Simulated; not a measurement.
# Collinear magnetic orders of hypothetical GdB2Ru, part 2 of 2

Wanted: the moments of hypothetical GdB2Ru and the energy of each order that was tried.

Plane-wave spin-polarised DFT; first run at PBE with U = 6 eV on Gd f; each input names its own settings.

So far, largest site moment (μB): step 4 (start 1: ferro +) 7.02.

In doubt: couplings from runs with rigid moments are approximate, which bears on exchange couplings and what follows from them.

### Step 5. Run 2 (antiferro q=(1/2,0,1/2) +−)

Level of this step: PBE with U = 6 eV on Gd f; plane-wave spin-polarised DFT, collinear, default PAW files, self-consistent single point.

Wavevectors q are in fractions of the reciprocal vectors of the first cell as typed.

Opposed moments come next; the k mesh has the same density, so that energies compare.

This order needs a doubled cell of 8 atoms.

input.yaml

```yaml
crystal:
  lattice:
    - [7.79620246, 0.0, 0.0]
    - [0.0, 2.46297486, 3.17219407]
    - [3.89810123, -2.46297486, 3.17219407]
  atoms:
    - { symbol: Gd, position: [0.50627428, 0.98745144, 0.98745144], spin: 7.0 }
    - { symbol: Gd, position: [0.00627428, 0.98745144, 0.98745144], spin: -7.0 }
    - { symbol: Ru, position: [0.052743595, 0.39451281, 0.39451281] }
    - { symbol: Ru, position: [0.552743595, 0.39451281, 0.39451281] }
    - { symbol: B, position: [0.812619975, 0.5282732, 0.87476005] }
    - { symbol: B, position: [0.312619975, 0.5282732, 0.87476005] }
    - { symbol: B, position: [0.9858634, 0.87476005, 0.5282732] }
    - { symbol: B, position: [0.4858634, 0.87476005, 0.5282732] }
magnetization:
  spin_polarized: true
kpoints:
  mp_grid: { grid: [5, 10, 10] }
hamiltonian:
  xc: pbe
  hubbard:
    sites: [{ species: Gd, l: f, u_eff: 6.0 }]
    projectors: ortho-atomic
scf:
  occupations: { method: fermi_dirac, width: 0.1 }
checkpoint:
  write: ground.run
  compress: false
  write_wavefunctions: false
  write_every: 100000
```

Command:

```bash
$ dft run input.yaml --threads 2 --pin off --max-ram 5120MiB --backend cpu --events-out ev --progress --plain --runs-dir out
```

Numbers of over 12 decimals in the logs are rounded to 6 here.

The log of the run:

```text
[...]
Crystal: 8 atoms, lattice volume = 121.824 Å³
Basis set: ecut = 420 eV, 2395 PW (Γ)
Bands: 57, of which v1, the nominal top of the filled ones, is band 40 counted from 1 (39 counted from 0)
Symmetry: 2 space group operations
[...]
k-points: 156 of 500 (time reversal used)
[...]
Starting moments: Σ|m| = 14 μB on 2 of 8 sites
Starting magnetic order: antiferromagnet; a translation exchanges its spin sublattices: spin-degenerate at every k-point
[...]
SCF iter   1: F=—  HF=-31059.336023 eV  |F-HF|=—  |Δ(HF+E_count)|=         —  Δρ=1.07e-1 (↑1.07e-1 ↓1.07e-1)  dr2=9.10e1  dr2_m=5.51e-1  M=0.000 μB ∫|m|=14.301 μB  β_m=0.30  ethr=3.10e-3  ⟨swp⟩=6.0  Hψ=30635  notcnv=0  defer=60
[...]
SCF iter  12: F=-31047.281798 eV  HF=-31047.281798 eV  |F-HF|=2.61e-8  |Δ(HF+E_count)|=   2.16e-8  Δρ=2.67e-6 (↑2.67e-6 ↓2.67e-6)  dr2=3.95e-8  dr2_m=3.55e-11  M=0.000 μB ∫|m|=14.465 μB  ethr=1.05e-10  ⟨swp⟩=1.9  Hψ=25046  notcnv=0
SCF 1 converged in 12 iterations: F = -31047.281798 eV  dr2 = 3.95e-8
[...]
SCF converged after 12 iterations
Magnetization: 0.0000 μB (40.0000 up, 40.0000 down)
Absolute magnetization: 14.4678 μB (∫|ρ↑−ρ↓|, with the PAW one-centre terms)
[...]
Per-site moments (μB) at R_I (Å): [(7.019388, 1.153375), (-7.019388, 1.153375), (1.178572553321913e-16, 0.834233), (-1.5265972237968298e-17, 0.834233), (1.5164141837787713e-16, 0.704045), (-2.853631065717255e-16, 0.704045), (3.4950315511061574e-16, 0.704045), (-3.3831736642896554e-16, 0.704045)]
Free energy (F): -31047.281798 eV
[...]
Internal energy: -31047.106782 eV  (E = F + TS)
E sigma→0 (E₀):  -31047.194290 eV
Entropy (-TS):   -0.175016 eV (-21.877 meV/atom)
Fermi energy:    13.500442 eV
[...]
Occupation matrices written to <dir>
```

Wall time 1.9 min (2 threads of Arm Neoverse V1, shared host); peak memory 1.8 GiB; 3.7 min of CPU time.

Site moment by atom:

| atom | site moment (μB) |
| --- | --- |
| Gd1 | 7.02 |
| Gd2 | -7.02 |
| Ru3 | 0.00 |
| Ru4 | 0.00 |
| B5 | 0.00 |
| B6 | 0.00 |
| B7 | 0.00 |
| B8 | 0.00 |

The run ends antiferromagnetic, with moments up to 7.02 μB, 0.136 meV an atom below the first run in free energy.

### Step 6. Order 3, typed as antiferro q=(0,1/2,1/2) +−

A self-consistent run from these starting moments shows which magnetic state they lead to.

The cell is doubled to 8 atoms to hold this order.

This run holds the same structure in another cell (a 7.796 → 3.898 Å, b 4.016 → 8.032 Å, c 5.597 → 6.344 Å, α 79.8 → 37.8°, β 45.9 → 90.0°).

input.yaml, the sections that differ from step 5:

```yaml
crystal:
  lattice:
    - [3.89810123, 0.0, 0.0]
    - [0.0, 4.92594972, 6.34438814]
    - [0.0, 0.0, 6.34438814]
  atoms:
    - { symbol: Gd, position: [0.0, 0.0, 0.98745144], spin: 7.0 }
    - { symbol: Gd, position: [0.0, 0.5, 0.98745144], spin: -7.0 }
    - { symbol: Ru, position: [0.5, 0.0, 0.39451281] }
    - { symbol: Ru, position: [0.5, 0.5, 0.39451281] }
    - { symbol: B, position: [0.5, 0.826756575, 0.87476005] }
    - { symbol: B, position: [0.5, 0.326756575, 0.87476005] }
    - { symbol: B, position: [0.5, 0.173243425, 0.5282732] }
    - { symbol: B, position: [0.5, 0.673243425, 0.5282732] }
kpoints:
  mp_grid: { grid: [10, 5, 10] }
# magnetization, hamiltonian, scf, checkpoint: as in step 5
```

The log of the run:

```text
[...]
Crystal: 8 atoms, lattice volume = 121.824 Å³
Basis set: ecut = 420 eV, 2413 PW (Γ)
Bands: 57, of which v1, the nominal top of the filled ones, is band 40 counted from 1 (39 counted from 0)
Symmetry: 4 space group operations
[...]
k-points: 108 of 500 (time reversal used)
[...]
Starting moments: Σ|m| = 14 μB on 2 of 8 sites
[...]
Per-site moments (μB) at R_I (Å): [(7.016083, 1.153375), (-7.016083, 1.153375), (0.012412, 0.834233), (-0.012412, 0.834233), (0.00306263, 0.704045), (-0.00306263, 0.704045), (0.00306263, 0.704045), (-0.00306263, 0.704045)]
Free energy (F): -31047.280264 eV
[...]
Internal energy: -31047.105206 eV  (E = F + TS)
E sigma→0 (E₀):  -31047.192735 eV
Entropy (-TS):   -0.175058 eV (-21.882 meV/atom)
Fermi energy:    13.497095 eV
[...]
Occupation matrices written to <dir>
[key lines of the parts left out:]
SCF converged after 12 iterations
Magnetization: 0.0000 μB (40.0000 up, 40.0000 down)
```

The job ended after 71 s (2 threads; peak memory 1.3 GiB).

Site moment by atom:

| atom | site moment (μB) |
| --- | --- |
| Gd1 | 7.02 |
| Gd2 | -7.02 |
| Ru3 | 0.01 |
| Ru4 | -0.01 |
| B5 | 0.00 |
| B6 | 0.00 |
| B7 | 0.00 |
| B8 | 0.00 |

The run ends antiferromagnetic, with moments up to 7.02 μB, 0.0559 meV an atom above the first run in free energy.

### Step 7. Run 4 (antiferro q=(1/2,0,0) +−)

This order needs a doubled cell of 8 atoms.

This run holds the same structure in another cell (a 3.898 → 7.796 Å, b 8.032 → 4.016 Å, c 6.344 → 4.016 Å, α 37.8 → 75.7°).

input.yaml, the sections that differ from step 6:

```yaml
crystal:
  lattice:
    - [7.79620246, 0.0, 0.0]
    - [0.0, 2.46297486, 3.17219407]
    - [0.0, -2.46297486, 3.17219407]
  atoms:
    - { symbol: Gd, position: [0.0, 0.98745144, 0.98745144], spin: 7.0 }
    - { symbol: Gd, position: [0.5, 0.98745144, 0.98745144], spin: -7.0 }
    - { symbol: Ru, position: [0.25, 0.39451281, 0.39451281] }
    - { symbol: Ru, position: [0.75, 0.39451281, 0.39451281] }
    - { symbol: B, position: [0.25, 0.5282732, 0.87476005] }
    - { symbol: B, position: [0.75, 0.5282732, 0.87476005] }
    - { symbol: B, position: [0.25, 0.87476005, 0.5282732] }
    - { symbol: B, position: [0.75, 0.87476005, 0.5282732] }
kpoints:
  mp_grid: { grid: [5, 10, 10] }
# magnetization, hamiltonian, scf, checkpoint: as in step 6
```

The log of the run:

```text
[...]
Crystal: 8 atoms, lattice volume = 121.824 Å³
Basis set: ecut = 420 eV, 2389 PW (Γ)
Bands: 57, of which v1, the nominal top of the filled ones, is band 40 counted from 1 (39 counted from 0)
Symmetry: 4 space group operations
[...]
k-points: 93 of 500 (time reversal used)
[...]
Starting moments: Σ|m| = 14 μB on 2 of 8 sites
[...]
Free energy (F): -31047.275954 eV
[...]
Internal energy: -31047.101061 eV  (E = F + TS)
E sigma→0 (E₀):  -31047.188507 eV
Entropy (-TS):   -0.174893 eV (-21.862 meV/atom)
Fermi energy:    13.500155 eV
[...]
Occupation matrices written to <dir>
[key lines of the parts left out:]
SCF converged after 12 iterations
Magnetization: 0.0000 μB (40.0000 up, 40.0000 down)
```

Run time: 67 s. Hardware: 2 threads; peak memory 1.2 GiB.

The run ends antiferromagnetic, with moments up to 7.01 μB, 0.595 meV an atom above the first run in free energy.

### Step 8. Energies of the orders

Lowest of the starts tried; no proof of the ground state. Ranking, by row:

| typed order | final state | order kept | energy over the lowest (meV an atom) | energy (meV a magnetic atom) | largest moment (μB) | net moment (μB a cell) | atoms |
| --- | --- | --- | --- | --- | --- | --- | --- |
| antiferro q=(1/2,0,1/2) +- | antiferromagnetic | yes | 0 | 0 | 7.019 | 0 | 8 |
| ferro + | ferromagnetic | yes | 0.136 | 0.543 | 7.018 | 7.18 | 4 |
| antiferro q=(0,1/2,1/2) +- | antiferromagnetic | yes | 0.192 | 0.767 | 7.016 | 0 | 8 |
| antiferro q=(1/2,0,0) +- | antiferromagnetic | yes | 0.731 | 2.922 | 7.013 | 0 | 8 |

### Step 9. Do the couplings give these energies?

Couplings from a run on the lowest state (rigid moments), for some of the shells:

| pair | distance (Å) | mean J (meV) | range within the shell (meV) |
| --- | --- | --- | --- |
| Gd–Gd | 3.90 | -0.198 | 0 |
| Gd–Gd | 4.02 | -0.0801 | 0.038 |
| Gd–Gd | 4.93 | -0.0733 | 0 |
| Gd–Gd | 5.60 | 0.0665 | 0 |
| Gd–Gd | 6.28 | 0.163 | 0 |
| Gd–Gd | 6.34 | 0.0518 | 0 |
| Gd–Gd | 7.45 | 0.00877 | 0 |
| Gd–Gd | 7.80 | 0.0353 | 0 |

With E = −Σ J e·e over ordered pairs, summed pair by pair out to 11.69 Å, the orders cost (meV a magnetic atom):

| typed order | self-consistent | from the couplings |
| --- | --- | --- |
| antiferro q=(1/2,0,1/2) +- | 0.0 | 0.0 |
| ferro + | 0.5 | 0.7 |
| antiferro q=(0,1/2,1/2) +- | 0.8 | 1.0 |
| antiferro q=(1/2,0,0) +- | 2.9 | 2.3 |

### Step 10. Summary of results

| Item | Value |
| --- | --- |
| lowest state found | antiferromagnetic (typed antiferro q=(1/2,0,1/2) +−) |
| largest site moment in that state | 7.02 μB |
| net moment a cell in that state | 0 μB |
| next state | ferromagnetic, 0.543 meV a magnetic atom higher |

**Reading.** Of the runs that finished, the antiferromagnetic state from the start «antiferro q=(1/2,0,1/2) +−» lies lowest, with moments up to 7.02 μB, 0.54 meV a magnetic atom below the next, a ferromagnetic state. The two lowest states lie so close that the mesh, the functional or spin–orbit coupling could swap them. The moments on Gd change by no more than 1 % between the orders, so they keep their size. A coupling run on the lowest state with moments reads a negative rotation (-0.39 meV a cell at q = (0.00, 0.30, 0.20) of its cell, a point of a coarse mesh), so another order, collinear or not, may lie lower; for orders in the ranking the self-consistent energies outweigh this reading. The couplings rank the orders as the self-consistent runs do; the largest miss is 0.613 meV, on an order at 2.92 meV. The smearing matters: by the energies extrapolated to zero width, «ferro +» would come first. These are free energies at a smearing of 0.1 eV. Over both relaxations the volume changed by +12.8 %. The shortest Gd–Gd distance went from 3.78 to 3.90 Å.

To bear in mind: Only free energies at a smearing of 0.1 eV are compared; with states at the Fermi level the differences shift at zero width. Only the starts of this study were tried; further patterns, canted and longer-period orders are not in the ranking. The 4f shell is half filled, so it carries no orbital moment to first order.

[Logs and program files are shortened in this print: banners, set-up blocks, solver, clock and traceback lines can be left out without a mark of their own.]

[Logs are printed without paths, hosts, clocks, repeated set-up lines and the standing remarks that a program may print on its own settings, such as how far it seeks lower states.]

[Hosts, paths, dates, database ids (printed as entryN), source tags and the programs' standing remarks are cut or masked in the printed files.]

[Where a cell is said to come from a database of computed structures, the database is the Materials Project.]
